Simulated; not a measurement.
Computed results, one entry a study.

```cif
data_tise2
_symmetry_space_group_name_H-M 'P-3m1'
_symmetry_Int_Tables_number 164
_cell_length_a 3.5432
_cell_length_b 3.5432
_cell_length_c 6.7483
_cell_angle_alpha 90.000
_cell_angle_beta 90.000
_cell_angle_gamma 120.000
_cell_volume 73.37
loop_
_atom_site_label
_atom_site_type_symbol
_atom_site_symmetry_multiplicity
_atom_site_Wyckoff_symbol
_atom_site_fract_x
_atom_site_fract_y
_atom_site_fract_z
_atom_site_occupancy
Ti1 Ti 1 a 0.00000 0.00000 0.00000 1
Se1 Se 2 d 0.33333 0.66667 0.22909 1
_calc_subject 'Tc of TiSe2 (P-3m1) from its phonons'
_calc_method 'DFT PBE, scalar-relativistic, plane waves, PAW'
_calc_program 'unnamed code'
_calc_settings_of_one_run 'cutoff 420 eV, 9×9×4 k-mesh, Methfessel-Paxton occupations, smearing width 0.2 eV, 18×18×8 scattering mesh, 3×3×2 q-mesh'
_calc_cost '9 runs, 11 min in all on 4 threads of Arm Neoverse V2, shared host (the runs of this entry)'
_calc_notes 'The program’s warnings: phonon interpolation lacks quadrupole term. The crystal may be a metal at this level alone. The resistivity is not converged: the component that moves most changes by 45 % between the two finest meshes at 300 K. By the run’s own test λ is not converged in the fine mesh: it moves by 14 % between the two finest. The run’s transport test calls it not converged in the mesh; ρ(300 K) moves by 45 % in the component that moves most. In 1 of the runs shown, the last among them, the self-energy step met imaginary modes and the program fell back to plain Fourier phonons, a sign of a lattice near an instability that the q mesh may not hold. μ* is a typed number, phonons are harmonic, and spin fluctuations are left out; at μ* = 0.13 McMillan’s formula turns 1 % in λ into about 2.5 % in Tc.'
_calc_meshes 'q 3×3×2, k 9×9×4, scattering 18×18×8'
_calc_coupling_constant_lambda '0.775'
_calc_log_mean_phonon_energy_omega_log '9.84 meV'
_calc_allen_dynes_tc_at_mu_star_0p1 '5.24 K'
_calc_allen_dynes_tc_at_mu_star_0p13 '4.16 K'
_calc_anisotropic_eliashberg_tc_at_mu_star_0p1 '6.37 K'
_calc_anisotropic_eliashberg_tc_at_mu_star_0p13 '5.27 K'
```

[Logs are printed without paths, hosts, clocks, repeated set-up lines and the standing remarks that a program may print on its own settings, such as how far it seeks lower states.]

[Hosts, paths, dates, database ids (printed as entryN), source tags and the programs' standing remarks are cut or masked in the printed files.]
